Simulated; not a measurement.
## Magnetic state of Ca2NiN2 from several starts

Wanted: the moments of Ca2NiN2 and the energy of each order that was tried.

Method: LDA with U = 6 eV on Ni d; plane-wave spin-polarised DFT, collinear, default PAW files, self-consistent single point.

This is a report of a sequence of runs, with most program output left out.

In doubt: couplings from runs with rigid moments are approximate, which bears on exchange couplings and what follows from them.

### 1. The starting structure

The structure is tetragonal, space group I4/mmm (No. 139). Conventional cell: a = 3.572 Å, b = 3.572 Å, c = 12.195 Å, α = 90.00°, β = 90.00°, γ = 90.00°. Nearest to Ca lie 5 N at 2.48 to 2.53 Å. Nearest to Ni lie 2 N at 1.75 Å. N has 1 Ni at 1.75 Å and 5 Ca at 2.48 to 2.53 Å nearest. Farther neighbours and most contacts between anions are not listed.

Coordinates:

```
Ca Ni N
1.0
    -1.78603    1.78603    6.09727
     1.78603   -1.78603    6.09727
     1.78603    1.78603   -6.09727
Ca Ni N
2 1 2
Direct
  0.34681 0.34681 0.00000
  0.65319 0.65319 0.00000
  0.00000 0.00000 0.00000
  0.14331 0.14331 0.00000
  0.85669 0.85669 0.00000
```

### 2. Order 1, typed as ferro +

A self-consistent run from these starting moments shows which magnetic state they lead to.

All moments start parallel, the simplest order.

input.yaml

```yaml
crystal:
  lattice:
    - [-1.78603, 1.78603, 6.097265]
    - [1.78603, -1.78603, 6.097265]
    - [1.78603, 1.78603, -6.097265]
  atoms:
    - { symbol: Ca, position: [0.34681, 0.34681, 0.0] }
    - { symbol: Ca, position: [0.65319, 0.65319, 0.0] }
    - { symbol: Ni, position: [0.0, 0.0, 0.0], spin: 2.0 }
    - { symbol: "N", position: [0.14331, 0.14331, 0.0] }
    - { symbol: "N", position: [0.85669, 0.85669, 0.0] }
magnetization:
  spin_polarized: true
kpoints:
  mp_grid: { grid: [10, 10, 10] }
hamiltonian:
  xc: lda
  hubbard:
    sites: [{ species: Ni, l: d, u_eff: 6.0 }]
    projectors: ortho-atomic
scf:
  occupations: { method: fermi_dirac, width: 0.05 }
checkpoint:
  write: ground.run
  compress: false
  write_wavefunctions: false
  write_every: 100000
```

Command:

```console
$ dft run input.yaml --threads 4 --pin off --max-ram 8192MiB --backend cpu --events-out ev --progress --plain --runs-dir out
```

Elapsed: 2.6 min, on 4 threads of Arm Neoverse V1, shared host; peak memory 2 GiB; 10 min of CPU time.

Site moment by atom:

```
atom  site moment (μB)
 Ca1              0.03
 Ca2              0.03
 Ni3              1.10
  N4              0.24
  N5              0.24
```

The run ends ferromagnetic, with moments up to 1.10 μB.

### 3. Start 2: antiferro q=(0,0,1/2) +−

Wavevectors q are in fractions of the reciprocal vectors of the first cell as typed.

Now an order with opposed moments, at the same cutoff and smearing.

The shells start from the occupation matrices of the lowest run so far, in the hope that the orders share one orbital state.

The cell is doubled to 10 atoms to hold this order.

input.yaml

```yaml
crystal:
  lattice:
    - [-1.78603, 1.78603, 6.097265]
    - [1.78603, -1.78603, 6.097265]
    - [3.57206, 3.57206, -12.19453]
  atoms:
    - { symbol: Ca, position: [0.34681, 0.34681, 0.0] }
    - { symbol: Ca, position: [0.34681, 0.34681, 0.5] }
    - { symbol: Ca, position: [0.65319, 0.65319, 0.0] }
    - { symbol: Ca, position: [0.65319, 0.65319, 0.5] }
    - { symbol: Ni, position: [0.0, 0.0, 0.0], spin: 2.0 }
    - { symbol: Ni, position: [0.0, 0.0, 0.5], spin: -2.0 }
    - { symbol: "N", position: [0.14331, 0.14331, 0.0] }
    - { symbol: "N", position: [0.14331, 0.14331, 0.5] }
    - { symbol: "N", position: [0.85669, 0.85669, 0.0] }
    - { symbol: "N", position: [0.85669, 0.85669, 0.5] }
magnetization:
  spin_polarized: true
kpoints:
  mp_grid: { grid: [10, 10, 5] }
hamiltonian:
  xc: lda
  hubbard:
    occupation_matrices:
      a2_more:
        matrix:
          - [0.8937, 0.0, 0.0, 0.0, 0.0]
          - [0.0, 0.9932, 0.0, 0.0, 0.0]
          - [0.0, 0.0, 0.9932, 0.0, 0.0]
          - [0.0, 0.0, 0.0, 0.9929, 0.0]
          - [0.0, 0.0, 0.0, 0.0, 0.9892]
      a2_less:
        matrix:
          - [0.8633, 0.0, 0.0, 0.0, 0.0]
          - [0.0, 0.4683, 0.0, 0.0, 0.0]
          - [0.0, 0.0, 0.4683, 0.0, 0.0]
          - [0.0, 0.0, 0.0, 0.9886, 0.0]
          - [0.0, 0.0, 0.0, 0.0, 0.983]
    sites:
      - { site: 4, l: d, u_eff: 6.0, starting_ns: [{ spin: up, occupation_matrix: a2_more }, { spin: down, occupation_matrix: a2_less }] }
      - { site: 5, l: d, u_eff: 6.0, starting_ns: [{ spin: up, occupation_matrix: a2_less }, { spin: down, occupation_matrix: a2_more }] }
    projectors: ortho-atomic
scf:
  occupations: { method: fermi_dirac, width: 0.05 }
  lower_state_search: "off"
checkpoint:
  write: ground.run
  compress: false
  write_wavefunctions: false
  write_every: 100000
```

It took 28 s on 4 threads; peak memory 1.5 GiB; 1.8 min of CPU time.

Site moment by atom:

```
atom  site moment (μB)
 Ca1              0.00
 Ca2              0.00
 Ca3              0.00
 Ca4              0.00
 Ni5              1.07
 Ni6             -1.07
  N7              0.23
  N8             -0.23
  N9              0.23
 N10             -0.23
```

The run ends antiferromagnetic, with moments up to 1.07 μB, 10.9 meV an atom below the first run in free energy.

### 4. Start 3: antiferro q=(0,1/2,0) +−

The shells start from the occupation matrices of the lowest run so far, in the hope that the orders share one orbital state.

This order needs a doubled cell of 10 atoms.

This run holds the same structure in another cell (b 6.600 → 13.199 Å, c 13.199 → 6.600 Å).

input.yaml

```yaml
crystal:
  lattice:
    - [-1.78603, 1.78603, 6.097265]
    - [3.57206, -3.57206, 12.19453]
    - [1.78603, 1.78603, -6.097265]
  atoms:
    - { symbol: Ca, position: [0.34681, 0.173405, 0.0] }
    - { symbol: Ca, position: [0.34681, 0.673405, 0.0] }
    - { symbol: Ca, position: [0.65319, 0.326595, 0.0] }
    - { symbol: Ca, position: [0.65319, 0.826595, 0.0] }
    - { symbol: Ni, position: [0.0, 0.0, 0.0], spin: 2.0 }
    - { symbol: Ni, position: [0.0, 0.5, 0.0], spin: -2.0 }
    - { symbol: "N", position: [0.14331, 0.071655, 0.0] }
    - { symbol: "N", position: [0.14331, 0.571655, 0.0] }
    - { symbol: "N", position: [0.85669, 0.428345, 0.0] }
    - { symbol: "N", position: [0.85669, 0.928345, 0.0] }
magnetization:
  spin_polarized: true
kpoints:
  mp_grid: { grid: [10, 5, 10] }
hamiltonian:
  xc: lda
  hubbard:
    occupation_matrices:
      a2_more:
        matrix:
          - [0.8936, 0.0, 0.0, 0.0, 0.0001]
          - [0.0, 0.9909, -0.0004, 0.0, 0.0]
          - [0.0, -0.0004, 0.9909, 0.0, 0.0]
          - [0.0, 0.0, 0.0, 0.993, 0.0]
          - [0.0001, 0.0, 0.0, 0.0, 0.9889]
      a2_less:
        matrix:
          - [0.8587, 0.0, 0.0, 0.0, 0.0001]
          - [0.0, 0.4808, 0.0045, 0.0, 0.0]
          - [0.0, 0.0045, 0.4808, 0.0, 0.0]
          - [0.0, 0.0, 0.0, 0.9878, 0.0]
          - [0.0001, 0.0, 0.0, 0.0, 0.9826]
    sites:
      - { site: 4, l: d, u_eff: 6.0, starting_ns: [{ spin: up, occupation_matrix: a2_more }, { spin: down, occupation_matrix: a2_less }] }
      - { site: 5, l: d, u_eff: 6.0, starting_ns: [{ spin: up, occupation_matrix: a2_less }, { spin: down, occupation_matrix: a2_more }] }
    projectors: ortho-atomic
scf:
  occupations: { method: fermi_dirac, width: 0.05 }
  lower_state_search: "off"
checkpoint:
  write: ground.run
  compress: false
  write_wavefunctions: false
  write_every: 100000
```

It took 68 s on 4 threads; peak memory 3.1 GiB; 4.5 min of CPU time.

Site moment by atom:

```
atom  site moment (μB)
 Ca1              0.00
 Ca2              0.00
 Ca3              0.00
 Ca4              0.00
 Ni5              1.07
 Ni6             -1.07
  N7              0.23
  N8             -0.23
  N9             -0.23
 N10              0.23
```

The run ends antiferromagnetic, with moments up to 1.07 μB, 10.9 meV an atom below the first run in free energy.

### 5. Order 4, typed as antiferro q=(0,0,1/2) +−

An open shell under U can end in several orbital states, so this order is run again from the occupation matrices of the lowest run so far.

input.yaml

```yaml
crystal:
  lattice:
    - [-1.78603, 1.78603, 6.097265]
    - [1.78603, -1.78603, 6.097265]
    - [3.57206, 3.57206, -12.19453]
  atoms:
    - { symbol: Ca, position: [0.34681, 0.34681, 0.0] }
    - { symbol: Ca, position: [0.34681, 0.34681, 0.5] }
    - { symbol: Ca, position: [0.65319, 0.65319, 0.0] }
    - { symbol: Ca, position: [0.65319, 0.65319, 0.5] }
    - { symbol: Ni, position: [0.0, 0.0, 0.0], spin: 2.0 }
    - { symbol: Ni, position: [0.0, 0.0, 0.5], spin: -2.0 }
    - { symbol: "N", position: [0.14331, 0.14331, 0.0] }
    - { symbol: "N", position: [0.14331, 0.14331, 0.5] }
    - { symbol: "N", position: [0.85669, 0.85669, 0.0] }
    - { symbol: "N", position: [0.85669, 0.85669, 0.5] }
magnetization:
  spin_polarized: true
kpoints:
  mp_grid: { grid: [10, 10, 5] }
hamiltonian:
  xc: lda
  hubbard:
    occupation_matrices:
      a2_more:
        matrix:
          - [0.8918, -0.0001, 0.0, -0.0001, 0.0]
          - [-0.0001, 0.9901, 0.0, 0.0, 0.0]
          - [0.0, 0.0, 0.9922, 0.0, 0.0001]
          - [-0.0001, 0.0, 0.0, 0.9927, 0.0]
          - [0.0, 0.0, 0.0001, 0.0, 0.9888]
      a2_less:
        matrix:
          - [0.8592, -0.0023, 0.0, 0.0012, 0.0]
          - [-0.0023, 0.5091, 0.0, 0.0, 0.0]
          - [0.0, 0.0, 0.4572, 0.0, 0.0012]
          - [0.0012, 0.0, 0.0, 0.988, 0.0]
          - [0.0, 0.0, 0.0012, 0.0, 0.9824]
    sites:
      - { site: 4, l: d, u_eff: 6.0, starting_ns: [{ spin: up, occupation_matrix: a2_more }, { spin: down, occupation_matrix: a2_less }] }
      - { site: 5, l: d, u_eff: 6.0, starting_ns: [{ spin: up, occupation_matrix: a2_less }, { spin: down, occupation_matrix: a2_more }] }
    projectors: ortho-atomic
scf:
  occupations: { method: fermi_dirac, width: 0.05 }
  lower_state_search: "off"
checkpoint:
  write: ground.run
  compress: false
  write_wavefunctions: false
  write_every: 100000
```

The job ended after 70 s (4 threads; peak memory 3.1 GiB; 4.6 min of CPU time).

The run ends antiferromagnetic, with moments up to 1.07 μB, 10.9 meV an atom below the first run in free energy.

It ends on the same state as the earlier run of this order.

### 6. Order 5, typed as ferro +

An open shell under U can end in several orbital states, so this order is run again from the occupation matrices of the lowest run so far.

input.yaml

```yaml
crystal:
  lattice:
    - [-1.78603, 1.78603, 6.097265]
    - [1.78603, -1.78603, 6.097265]
    - [1.78603, 1.78603, -6.097265]
  atoms:
    - { symbol: Ca, position: [0.34681, 0.34681, 0.0] }
    - { symbol: Ca, position: [0.65319, 0.65319, 0.0] }
    - { symbol: Ni, position: [0.0, 0.0, 0.0], spin: 2.0 }
    - { symbol: "N", position: [0.14331, 0.14331, 0.0] }
    - { symbol: "N", position: [0.85669, 0.85669, 0.0] }
magnetization:
  spin_polarized: true
kpoints:
  mp_grid: { grid: [10, 10, 10] }
hamiltonian:
  xc: lda
  hubbard:
    occupation_matrices:
      a2_more:
        matrix:
          - [0.8918, -0.0001, 0.0, -0.0001, 0.0]
          - [-0.0001, 0.9901, 0.0, 0.0, 0.0]
          - [0.0, 0.0, 0.9922, 0.0, 0.0001]
          - [-0.0001, 0.0, 0.0, 0.9927, 0.0]
          - [0.0, 0.0, 0.0001, 0.0, 0.9888]
      a2_less:
        matrix:
          - [0.8592, -0.0023, 0.0, 0.0012, 0.0]
          - [-0.0023, 0.5091, 0.0, 0.0, 0.0]
          - [0.0, 0.0, 0.4572, 0.0, 0.0012]
          - [0.0012, 0.0, 0.0, 0.988, 0.0]
          - [0.0, 0.0, 0.0012, 0.0, 0.9824]
    sites:
      - { site: 2, l: d, u_eff: 6.0, starting_ns: [{ spin: up, occupation_matrix: a2_more }, { spin: down, occupation_matrix: a2_less }] }
    projectors: ortho-atomic
scf:
  occupations: { method: fermi_dirac, width: 0.05 }
  lower_state_search: "off"
checkpoint:
  write: ground.run
  compress: false
  write_wavefunctions: false
  write_every: 100000
```

Wall time 34 s (4 threads); peak memory 1.2 GiB.

The run ends ferromagnetic, with moments up to 1.10 μB.

It ends on the same state as the earlier run of this order.

### 7. Ranking

Lowest of the starts tried; no proof of the ground state. Ranking, by row:

```
             typed order        final state  order kept  energy over the lowest (meV an atom)  energy (meV a magnetic atom)  largest moment (μB)  net moment (μB a cell)  atoms
antiferro q=(0,1/2,0) +-  antiferromagnetic         yes                                     0                             0                1.066                       0     10
antiferro q=(0,0,1/2) +-  antiferromagnetic         yes                                  0.07                         0.348                1.074                       0     10
                 ferro +      ferromagnetic         yes                                 10.93                         54.66                1.095                   1.997      5
```

### 8. Do the couplings give these energies?

Couplings from a run on the lowest state (rigid moments), for some of the shells:

```
 pair  distance (Å)  mean J (meV)  range within the shell (meV)
Ni–Ni          3.57         -3.63                          0.59
Ni–Ni          5.05         -1.75                             0
Ni–Ni          6.60        -0.860                         0.048
Ni–Ni          7.14        0.0605                          0.11
Ni–Ni          7.99        0.0104                         0.063
Ni–Ni          8.31        0.0296                         0.029
Ni–Ni          9.73        0.0109                         0.030
Ni–Ni         10.10        0.0220                             0
```

With E = −Σ J e·e over ordered pairs, summed pair by pair out to 10.96 Å, the orders cost (meV a magnetic atom):

```
             typed order  self-consistent  from the couplings
antiferro q=(0,1/2,0) +-              0.0                 0.0
antiferro q=(0,0,1/2) +-              0.3                -1.4
                 ferro +             54.7                33.7
```

### 9. Results

```
lowest state found                : antiferromagnetic (typed antiferro q=(0,1/2,0) +−)
largest site moment in that state : 1.07 μB
net moment a cell in that state   : 0 μB
next state                        : antiferromagnetic, 0.348 meV a magnetic atom higher
```

In words: Of the runs that finished, the antiferromagnetic state from the start «antiferro q=(0,1/2,0) +−» lies lowest, with moments up to 1.07 μB, 0.35 meV a magnetic atom below the next, another antiferromagnetic state. The two lowest states lie so close that the mesh, the functional or spin–orbit coupling could swap them. The moments on Ni change by no more than 3 % between the orders, so they keep their size. A coupling run on the lowest state with moments reads a negative rotation (-3.7 meV a cell at q = (0.00, 0.00, -0.50) of its cell, a point of a coarse mesh), so another order, collinear or not, may lie lower; for orders in the ranking the self-consistent energies outweigh this reading. The couplings rank the orders otherwise than the self-consistent runs; why was not tested.

Caveats: Only the starts of this study were tried, which is no proof of the ground state: further patterns and wavevectors are not in the ranking. The cell is a database entry; whether it is the phase that this substance takes at low temperature was not checked, so the results belong to this structure alone. The program's own search for lower states was off in the run that this rests on. The orders may have ended in unlike orbital states under U, so the ranking may not be one of magnetic orders alone and the state may not be the lowest.

[Logs and program files are shortened in this print: banners, set-up blocks, solver, clock and traceback lines can be left out without a mark of their own.]

[Logs are printed without paths, hosts, clocks, repeated set-up lines and the standing remarks that a program may print on its own settings, such as how far it seeks lower states.]

[Hosts, paths, dates, database ids (printed as entryN), source tags and the programs' standing remarks are cut or masked in the printed files.]

[Where a cell is said to come from a database of computed structures, the database is the Materials Project.]
